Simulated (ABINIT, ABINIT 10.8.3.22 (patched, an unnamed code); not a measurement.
**A GW chain in ABINIT: BaS (Fm-3m)**

Aim: the G0W0 gap of BaS (Fm-3m) on LDA, step by step.

Method: LDA and many-body steps on it, plane waves, in ABINIT 10.8.3.22 (patched build).

### 1. The structure

Symmetry: Fm-3m, No. 225, cubic system. Conventional cell: a = 6.388 Å, b = 6.388 Å, c = 6.388 Å, α = 90.00°, β = 90.00°, γ = 90.00°. Nearest to Ba lie 6 S at 3.19 Å. Nearest to S lie 6 Ba at 3.19 Å. Farther neighbours and most contacts between anions are not listed.

The cell and positions come from the Crystallography Open Database and are kept as given unless a step says otherwise. Spin-orbit coupling is left out unless a step names it.

### 2. Ground state

This step: ABINIT 10.8.3.22 (patched build); DFT, LDA, plane waves, norm-conserving pseudopotentials.

The ground-state density comes first.

The input, run.abi:

```
acell 3*1.0 Angstrom
rprim 
  0.000000000000 3.193750000000 3.193750000000
  3.193750000000 0.000000000000 3.193750000000
  3.193750000000 3.193750000000 0.000000000000
ntypat 2
znucl 56 16
natom 2
typat 1 2
xred 
  0.000000000000 0.000000000000 0.000000000000
  0.500000000000 0.500000000000 0.500000000000
pp_dirpath "pseudos"
pseudos "Ba.upf, S.upf"
ecut 21
ngkpt 6 6 6
nshiftk 1
shiftk 0 0 0
kptopt 1
chksymbreak 0
nband 13
occopt 1
tolvrs 1e-10
nstep 60
prtwf 0
optforces 0
optstress 0
indata_prefix "in"
outdata_prefix "out"
tmpdata_prefix "tmp"
```

Command:

```
$ abinit run.abi > log
```

Numbers of over 12 decimals in the logs are rounded to 6 here.

The log of the run:

```text
.Version 10.8.3.22 of ABINIT. v10.8.2 released Aug 2026.

 Symmetries : space group Fm -3 m (#225); Bravais cF (face-center cubic)
================================================================================
 Values of the parameters that define the memory need of the present run
     intxc =       0    ionmov =       0      iscf =       7    lmnmax =       6
     lnmax =       6     mgfft =      36  mpssoang =       3    mqgrid =    3001
     natom =       2  nloc_mem =       1    nspden =       1   nspinor =       1
    nsppol =       1      nsym =      48    n1xccc =    2501    ntypat =       2
    occopt =       1   xclevel =       1
-    mband =          13        mffmem =           1         mkmem =          16
       mpw =        2030          nfft =       46656          nkpt =          16
================================================================================
  Rough estimation (10% accuracy) of disk space for files :
================================================================================

--------------------------------------------------------------------------------
------------- Echo of variables that govern the present computation ------------
--------------------------------------------------------------------------------
 -outvars: echo values of preprocessed input variables --------
            acell      1.8897261259E+00  1.8897261259E+00  1.8897261259E+00 Bohr

      chksymbreak           0
             ecut      2.10000000E+01 Hartree
-          fftalg         112

              ixc       -1012
              kpt      0.00000000E+00  0.00000000E+00  0.00000000E+00
                       1.66666667E-01  0.00000000E+00  0.00000000E+00
                       3.33333333E-01  0.00000000E+00  0.00000000E+00
                       5.00000000E-01  0.00000000E+00  0.00000000E+00
                       1.66666667E-01  1.66666667E-01  0.00000000E+00
                       3.33333333E-01  1.66666667E-01  0.00000000E+00
                       5.00000000E-01  1.66666667E-01  0.00000000E+00
                      -3.33333333E-01  1.66666667E-01  0.00000000E+00
                      -1.66666667E-01  1.66666667E-01  0.00000000E+00
   [... 5 further rows ...]
                      -3.33333333E-01  3.33333333E-01  1.66666667E-01
                      -3.33333333E-01  5.00000000E-01  1.66666667E-01
         kptrlatt        6    0    0      0    6    0      0    0    6
          kptrlen      5.12113274E+01
P           mkmem          16
            natom           2
            nband          13
            ngfft          36      36      36
             nkpt          16
            nstep          60
             nsym          48
           ntypat           2
              occ      2.000000  2.000000  2.000000  2.000000  2.000000  2.000000
                       2.000000  2.000000  0.000000  0.000000  0.000000  0.000000
                       0.000000
        optforces           0
        optstress           0
            prtwf           0
            rprim      0.0000000000E+00  3.1937500000E+00  3.1937500000E+00
[...]
spgroup         225

           tolvrs      1.00000000E-10

             xred      0.0000000000E+00  0.0000000000E+00  0.0000000000E+00
[...]
znucl       56.00000   16.00000

================================================================================

 chkinp: Checking input parameters for consistency.

================================================================================
== DATASET  1 ==================================================================
-   mpi_nproc: 1, omp_nthreads: -1 (-1 if OMP is not activated)

--- !DatasetInfo
iteration_state: {dtset: 1, }
dimensions: {natom: 2, nkpt: 16, mband: 13, nsppol: 1, nspinor: 1, nspden: 1, mpw: 2030, }
cutoff_energies: {ecut:  21.0, pawecutdg:  -1.0, }
electrons: {nelect:   1.60000000E+01, charge:   0.00000000E+00, occopt:   1.00000000E+00, tsmear:   1.00000000E-02, }

 Real(R)+Recip(G) space primitive vectors, cartesian coordinates (Bohr,Bohr^-1):
 R(1)=  0.0000000  6.0353128  6.0353128  G(1)= -0.0828457  0.0828457  0.0828457
 R(2)=  6.0353128  0.0000000  6.0353128  G(2)=  0.0828457 -0.0828457  0.0828457
 R(3)=  6.0353128  6.0353128  0.0000000  G(3)=  0.0828457  0.0828457 -0.0828457
 Unit cell volume ucvol=  4.3967255E+02 bohr^3
 Angles (23,13,12)=  6.00000000E+01  6.00000000E+01  6.00000000E+01 degrees

 getcut: wavevector=  0.0000  0.0000  0.0000  ngfft=  36  36  36
         ecut(hartree)=     21.000   => boxcut(ratio)=   2.04462

--- Pseudopotential description ------------------------------------------------
- Ba Generated using ONCVPSP code by D. R. Hamann
- 56.00000  10.00000  180309                  znucl, zion, pspdat
12 -1012 2 -1 1912                            pspcod,pspxc,lmax,lloc,mmax
     nproj     2     2     2
  pspatm : epsatm=   25.95172157
         --- l  ekb(1:nproj) -->
[...]
pspatm: atomic psp has been read  and splines computed

- S Generated using ONCVPSP code by D. R. Hamann
- 16.00000   6.00000  180309                  znucl, zion, pspdat
12 -1012 2 -1 1132                            pspcod,pspxc,lmax,lloc,mmax
     nproj     2     2     2
  pspatm : epsatm=    8.64647033
         --- l  ekb(1:nproj) -->
[...]
2   -2.858321   -0.603195
 pspatm: atomic psp has been read  and splines computed

   5.53571070E+02                                ecore*ucvol(ha*bohr**3)
--------------------------------------------------------------------------------

_setup2: Arith. and geom. avg. npw (full set) are    2024.069    2024.057

================================================================================

--- !BeginCycle
iteration_state: {dtset: 1, }
solver: {iscf: 7, nstep: 60, nline: 4, wfoptalg: 0, }
tolerances: {tolvrs: 1.00E-10, }

     iter   Etot(hartree)      deltaE(h)  residm     vres2
 ETOT  1  -39.345362869927    -3.935E+01 2.207E-02 1.157E+02
 ETOT  2  -39.377119259255    -3.176E-02 1.480E-02 2.382E+01
 ETOT  3  -39.384068487205    -6.949E-03 6.597E-04 1.955E-01
 ETOT  4  -39.384114201425    -4.571E-05 2.772E-04 1.442E-03
 ETOT  5  -39.384114348094    -1.467E-07 5.393E-05 1.471E-04
 ETOT  6  -39.384114378538    -3.044E-08 2.310E-05 3.246E-06
 ETOT  7  -39.384114378862    -3.242E-10 2.049E-05 1.253E-07
 ETOT  8  -39.384114378895    -3.290E-11 9.496E-06 1.165E-09
 ETOT  9  -39.384114378895     3.979E-13 8.454E-06 1.167E-11

 At SCF step    9       vres2   =  1.17E-11 < tolvrs=  1.00E-10 =>converged.

--- !ResultsGS
iteration_state: {dtset: 1, }
comment   : Summary of ground state results
lattice_vectors:
- [  0.0000000,   6.0353128,   6.0353128, ]
- [  6.0353128,   0.0000000,   6.0353128, ]
- [  6.0353128,   6.0353128,   0.0000000, ]
lattice_lengths: [   8.53522,    8.53522,    8.53522, ]
lattice_angles: [ 60.000,  60.000,  60.000, ] # degrees, (23, 13, 12)
lattice_volume:   4.3967255E+02
convergence: {deltae:  3.979E-13, res2:  1.167E-11, residm:  8.454E-06, diffor:  0.000E+00, }
etotal    :  -3.93841144E+01
entropy   :   0.00000000E+00
fermie    :   1.28490472E-01
cartesian_stress_tensor: null
pressure_GPa: null
xred      :
- [  0.0000E+00,   0.0000E+00,   0.0000E+00, Ba]
- [  5.0000E-01,   5.0000E-01,   5.0000E-01,  S]
cartesian_forces: null
force_length_stats: {min: null, max: null, mean: null, }

 Integrated electronic density in atomic spheres:
 ------------------------------------------------
 Atom  Sphere_radius  Integrated_density
    1        2.00000          5.25005712
    2        2.00000          3.88546442
================================================================================

 ----iterations are completed or convergence reached----

 Mean square residual over all n,k,spin=   79.903E-09; max=  84.544E-07
 reduced coordinates (array xred) for    2 atoms
       0.000000000000      0.000000000000      0.000000000000
       0.500000000000      0.500000000000      0.500000000000
 rms dE/dt=  0.0000E+00; max dE/dt=  0.0000E+00; dE/dt below (all hartree)
    1       0.000000000000      0.000000000000      0.000000000000
    2       0.000000000000      0.000000000000      0.000000000000

 cartesian coordinates (angstrom) at end:
    1      0.000000     0.000000     0.000000
    2      3.193750     3.193750     3.193750
 length scales=  1.889726125908  1.889726125908  1.889726125908 bohr
              =  1.000000000000  1.000000000000  1.000000000000 angstroms
 prteigrs : about to open file out_EIG
 Fermi (or HOMO) energy (hartree) =   0.12849   Average Vxc (hartree)=  -0.33729
 Eigenvalues (hartree) for nkpt=  16  k points:
 kpt#   1, nband= 13, wtk=  0.00463, kpt=  0.0000  0.0000  0.0000 (reduced coord)
  -0.83003   -0.27821   -0.27821   -0.27821   -0.25031    0.12849    0.12849    0.12849
   0.25058    0.26618    0.26618    0.26618    0.30232
 prteigrs : prtvol=0 or 1, do not print more k-points.

--- !EnergyTerms
iteration_state     : {dtset: 1, }
comment             : Components of total free energy in Hartree
kinetic             :  1.03748933747366E+01
hartree             :  4.57530464122946E+00
xc                  : -9.85663958915363E+00
Ewald energy        : -3.12456541786108E+01
psp_core            :  1.25905306829762E+00
local_psp           : -1.95224739187238E+01
non_local_psp       :  5.03140222332993E+00
total_energy        : -3.93841143788947E+01
total_energy_eV     : -1.07169634832000E+03
band_energy         : -3.26265714020685E+00

== END DATASET(S) ==============================================================
================================================================================

 -outvars: echo values of variables after computation  --------
           etotal     -3.9384114379E+01
            nband          13
             nkpt          16
          spgroup         225
 [... the other variables as echoed above ...]

 Calculation completed.
```

Wall time 10 s (1 MPI rank of Arm Neoverse V2, shared host); peak memory 0.07 GiB.

Numbers from this step:

```yaml
total_energy: -1071.6963 eV
gap: 1.948 eV
k_of_the_valence_top: 0, 0, 0
k_of_the_conduction_bottom: 0.5, 0.5, 0
least_direct_gap: 2.079 eV
```

The gap is indirect, with the least direct gap 0.13 eV higher.

(Continued in part 2 of 3.)

[Paths, hosts, dates, memory and timing lines, banners, echoed tables and standing remarks are left out of the program output.]

[Logs are printed without paths, hosts, clocks, repeated set-up lines and the standing remarks that a program may print on its own settings, such as how far it seeks lower states.]

[Runs of the session that timed out or met a known fault of the program may be left out.]

[Hosts, paths, dates, database ids (printed as entryN), source tags and the programs' standing remarks are cut or masked in the printed files.]

[G0W0 gaps are taken among the corrected bands and points alone; a level outside them can change the order at an edge.]

[Where the unnamed code stands beside ABINIT at settings called matched, ABINIT's density can come from a denser mesh and the files from another edition; pairs whose starting gaps differed by over 0.03 eV were left out, so agreement reads better than it is.]
